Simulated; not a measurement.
## Collinear magnetic orders of Fe2Si

Does Fe2Si prefer parallel or opposed moments?

Method: PBEsol; plane-wave spin-polarised DFT, collinear, default PAW files, self-consistent single point.

Most raw output is cut from this account.

**1. Set-up**

The structure is trigonal, space group P-3m1 (No. 164). Conventional cell: a = 4.052 Å, b = 4.052 Å, c = 5.085 Å, α = 90.00°, β = 90.00°, γ = 120.00°. Nearest to Fe lie 8 Fe at 2.54 to 2.59 Å and 6 Si at 2.74 Å. Nearest to Fe lie 8 Fe at 2.54 to 2.74 Å and 6 Si at 2.59 Å. Fe has 5 Si at 2.36 to 2.54 Å and 6 Fe at 2.59 to 2.74 Å nearest. Nearest to Si lie 11 Fe at 2.36 to 2.74 Å. Farther neighbours are not listed.

**2. Run 1 (ferro ++++)**

The density is converged from the given moments; the state reached depends on that start.

All moments start parallel, the simplest order.

Contents of input.yaml:

```yaml
crystal:
  lattice:
    - [4.052, 0.0, 0.0]
    - [-2.026, 3.5091349361, 0.0]
    - [0.0, 0.0, 5.085]
  atoms:
    - { symbol: Fe, position: [0.0, 0.0, 0.0], spin: 2.8 }
    - { symbol: Fe, position: [0.0, 0.0, 0.5], spin: 2.8 }
    - { symbol: Fe, position: [0.3333333333, 0.6666666667, 0.78], spin: 2.8 }
    - { symbol: Fe, position: [0.6666666667, 0.3333333333, 0.22], spin: 2.8 }
    - { symbol: Si, position: [0.3333333333, 0.6666666667, 0.28] }
    - { symbol: Si, position: [0.6666666667, 0.3333333333, 0.72] }
magnetization:
  spin_polarized: true
kpoints:
  mp_grid: { grid: [10, 10, 8] }
hamiltonian:
  xc: pbesol
scf:
  occupations: { method: fermi_dirac, width: 0.05 }
  lower_state_search: "off"
checkpoint:
  write: ground.run
  compress: false
  write_wavefunctions: false
  write_every: 100000
```

Run with:

```
$ dft run input.yaml --threads 4 --pin off --max-ram 8192MiB --backend cpu --events-out ev --progress --plain --runs-dir out
```

The job ended after 9.3 s (4 threads of Intel Xeon Platinum 8559C (Emerald Rapids), shared host; peak memory 0.78 GiB).

Site moment by atom:

```tsv
atom	site moment (μB)
Fe1	2.56
Fe2	1.83
Fe3	1.37
Fe4	1.37
Si5	-0.07
Si6	-0.07
```

The run ends ferromagnetic, with moments up to 2.56 μB.

**3. Order 2, typed as antiferro +−+−**

Now an order with opposed moments, at the same cutoff and smearing.

input.yaml, the sections that differ from step 2:

```yaml
crystal:
  lattice:
    - [4.052, 0.0, 0.0]
    - [-2.026, 3.5091349361, 0.0]
    - [0.0, 0.0, 5.085]
  atoms:
    - { symbol: Fe, position: [0.0, 0.0, 0.0], spin: 2.8 }
    - { symbol: Fe, position: [0.0, 0.0, 0.5], spin: -2.8 }
    - { symbol: Fe, position: [0.3333333333, 0.6666666667, 0.78], spin: 2.8 }
    - { symbol: Fe, position: [0.6666666667, 0.3333333333, 0.22], spin: -2.8 }
    - { symbol: Si, position: [0.3333333333, 0.6666666667, 0.28] }
    - { symbol: Si, position: [0.6666666667, 0.3333333333, 0.72] }
# magnetization, kpoints, hamiltonian, scf, checkpoint: as in step 2
```

Wall time 2.3 min (4 threads); peak memory 2.1 GiB.

Site moment by atom:

```tsv
atom	site moment (μB)
Fe1	2.56
Fe2	1.83
Fe3	1.37
Fe4	1.37
Si5	-0.07
Si6	-0.07
```

The run ends ferromagnetic, with moments up to 2.56 μB; some typed moments turned over.

**4. Order 3, typed as antiferro q=(0,1/2,0) +−−+−++−**

Wavevectors q are in fractions of the reciprocal vectors of the first cell as typed.

The cell is doubled to 12 atoms to hold this order.

input.yaml, the sections that differ from step 3:

```yaml
crystal:
  lattice:
    - [4.052, 0.0, 0.0]
    - [-4.052, 7.0182698722, 0.0]
    - [0.0, 0.0, 5.085]
  atoms:
    - { symbol: Fe, position: [0.0, 0.0, 0.0], spin: 2.8 }
    - { symbol: Fe, position: [0.0, 0.5, 0.0], spin: -2.8 }
    - { symbol: Fe, position: [0.0, 0.0, 0.5], spin: -2.8 }
    - { symbol: Fe, position: [0.0, 0.5, 0.5], spin: 2.8 }
    - { symbol: Fe, position: [0.3333333333, 0.3333333334, 0.78], spin: -2.8 }
    - { symbol: Fe, position: [0.3333333333, 0.8333333333, 0.78], spin: 2.8 }
    - { symbol: Fe, position: [0.6666666667, 0.1666666666, 0.22], spin: 2.8 }
    - { symbol: Fe, position: [0.6666666667, 0.6666666666, 0.22], spin: -2.8 }
    - { symbol: Si, position: [0.3333333333, 0.3333333334, 0.28] }
    - { symbol: Si, position: [0.3333333333, 0.8333333333, 0.28] }
    - { symbol: Si, position: [0.6666666667, 0.1666666666, 0.72] }
    - { symbol: Si, position: [0.6666666667, 0.6666666666, 0.72] }
kpoints:
  mp_grid: { grid: [10, 5, 8] }
# magnetization, hamiltonian, scf, checkpoint: as in step 3
```

It took 1.9 min on 4 threads; peak memory 2.4 GiB.

Site moment by atom:

```tsv
atom	site moment (μB)
Fe1	2.52
Fe2	-2.52
Fe3	-0.98
Fe4	0.98
Fe5	-1.09
Fe6	1.09
Fe7	1.09
Fe8	-1.09
Si9	0.00
Si10	0.00
Si11	0.00
Si12	0.00
```

The run ends antiferromagnetic, with moments up to 2.52 μB, 59.0 meV an atom above the first run in free energy.

**5. Run 4 (antiferro q=(0,0,1/2) +−+−−++−)**

A self-consistent run from these starting moments shows which magnetic state they lead to.

The cell is doubled to 12 atoms to hold this order.

This run holds the same structure in another cell (b 8.104 → 4.052 Å, c 5.085 → 10.170 Å).

input.yaml, the sections that differ from step 4:

```yaml
crystal:
  lattice:
    - [4.052, 0.0, 0.0]
    - [-2.026, 3.5091349361, 0.0]
    - [0.0, 0.0, 10.17]
  atoms:
    - { symbol: Fe, position: [0.0, 0.0, 0.0], spin: 2.8 }
    - { symbol: Fe, position: [0.0, 0.0, 0.5], spin: -2.8 }
    - { symbol: Fe, position: [0.0, 0.0, 0.25], spin: 2.8 }
    - { symbol: Fe, position: [0.0, 0.0, 0.75], spin: -2.8 }
    - { symbol: Fe, position: [0.3333333333, 0.6666666667, 0.39], spin: -2.8 }
    - { symbol: Fe, position: [0.3333333333, 0.6666666667, 0.89], spin: 2.8 }
    - { symbol: Fe, position: [0.6666666667, 0.3333333333, 0.11], spin: 2.8 }
    - { symbol: Fe, position: [0.6666666667, 0.3333333333, 0.61], spin: -2.8 }
    - { symbol: Si, position: [0.3333333333, 0.6666666667, 0.14] }
    - { symbol: Si, position: [0.3333333333, 0.6666666667, 0.64] }
    - { symbol: Si, position: [0.6666666667, 0.3333333333, 0.36] }
    - { symbol: Si, position: [0.6666666667, 0.3333333333, 0.86] }
kpoints:
  mp_grid: { grid: [10, 10, 4] }
# magnetization, hamiltonian, scf, checkpoint: as in step 4
```

The job ended after 22 s (4 threads; peak memory 1.2 GiB; 85 s of CPU time).

The run ends antiferromagnetic, with moments up to 2.57 μB, 21.6 meV an atom above the first run in free energy.

**6. Ranking**

Lowest of the starts tried; no proof of the ground state; «order kept» is no where a typed moment turned over or fell under 0.15 μB. Ranking, by row:

```tsv
typed order	final state	order kept	energy over the lowest (meV an atom)	energy (meV a magnetic atom)	largest moment (μB)	net moment (μB a cell)	atoms
antiferro +-+-	ferromagnetic	no	0	0	2.56	6.926	6
ferro ++++	ferromagnetic	yes	0	0	2.56	6.926	6
antiferro q=(0,0,1/2) +-+--++-	antiferromagnetic	yes	21.58	32.37	2.569	0	12
antiferro q=(0,1/2,0) +--+-++-	antiferromagnetic	yes	58.96	88.44	2.52	0	12
```

**7. Results**

```
lowest state found                : ferromagnetic (typed antiferro +−+−)
largest site moment in that state : 2.56 μB
net moment a cell in that state   : 6.93 μB
next state                        : antiferromagnetic, 32.4 meV a magnetic atom higher
```

In words: Of the runs that finished, the ferromagnetic state from the start «antiferro +−+−» lies lowest, with moments up to 2.56 μB, 32 meV a magnetic atom below the next, an antiferromagnetic state. 1 of 4 starts lost or turned typed moments, so their energies belong to the state reached, not the one typed.

**Limits.** Only free energies at a smearing of 0.05 eV are compared; with states at the Fermi level the differences shift at zero width. Only 3 distinct collinear end states were compared; further patterns, canted and longer-period orders are not in the ranking. The cell is a database entry; whether it is the phase that this substance takes at low temperature was not checked, so the results belong to this structure alone. The program's own search for lower states was off in the run that this rests on.

[Logs and program files are shortened in this print: banners, set-up blocks, solver, clock and traceback lines can be left out without a mark of their own.]

[Logs are printed without paths, hosts, clocks, repeated set-up lines and the standing remarks that a program may print on its own settings, such as how far it seeks lower states.]

[Hosts, paths, dates, database ids (printed as entryN), source tags and the programs' standing remarks are cut or masked in the printed files.]

[Where a cell is said to come from a database of computed structures, the database is the Materials Project.]
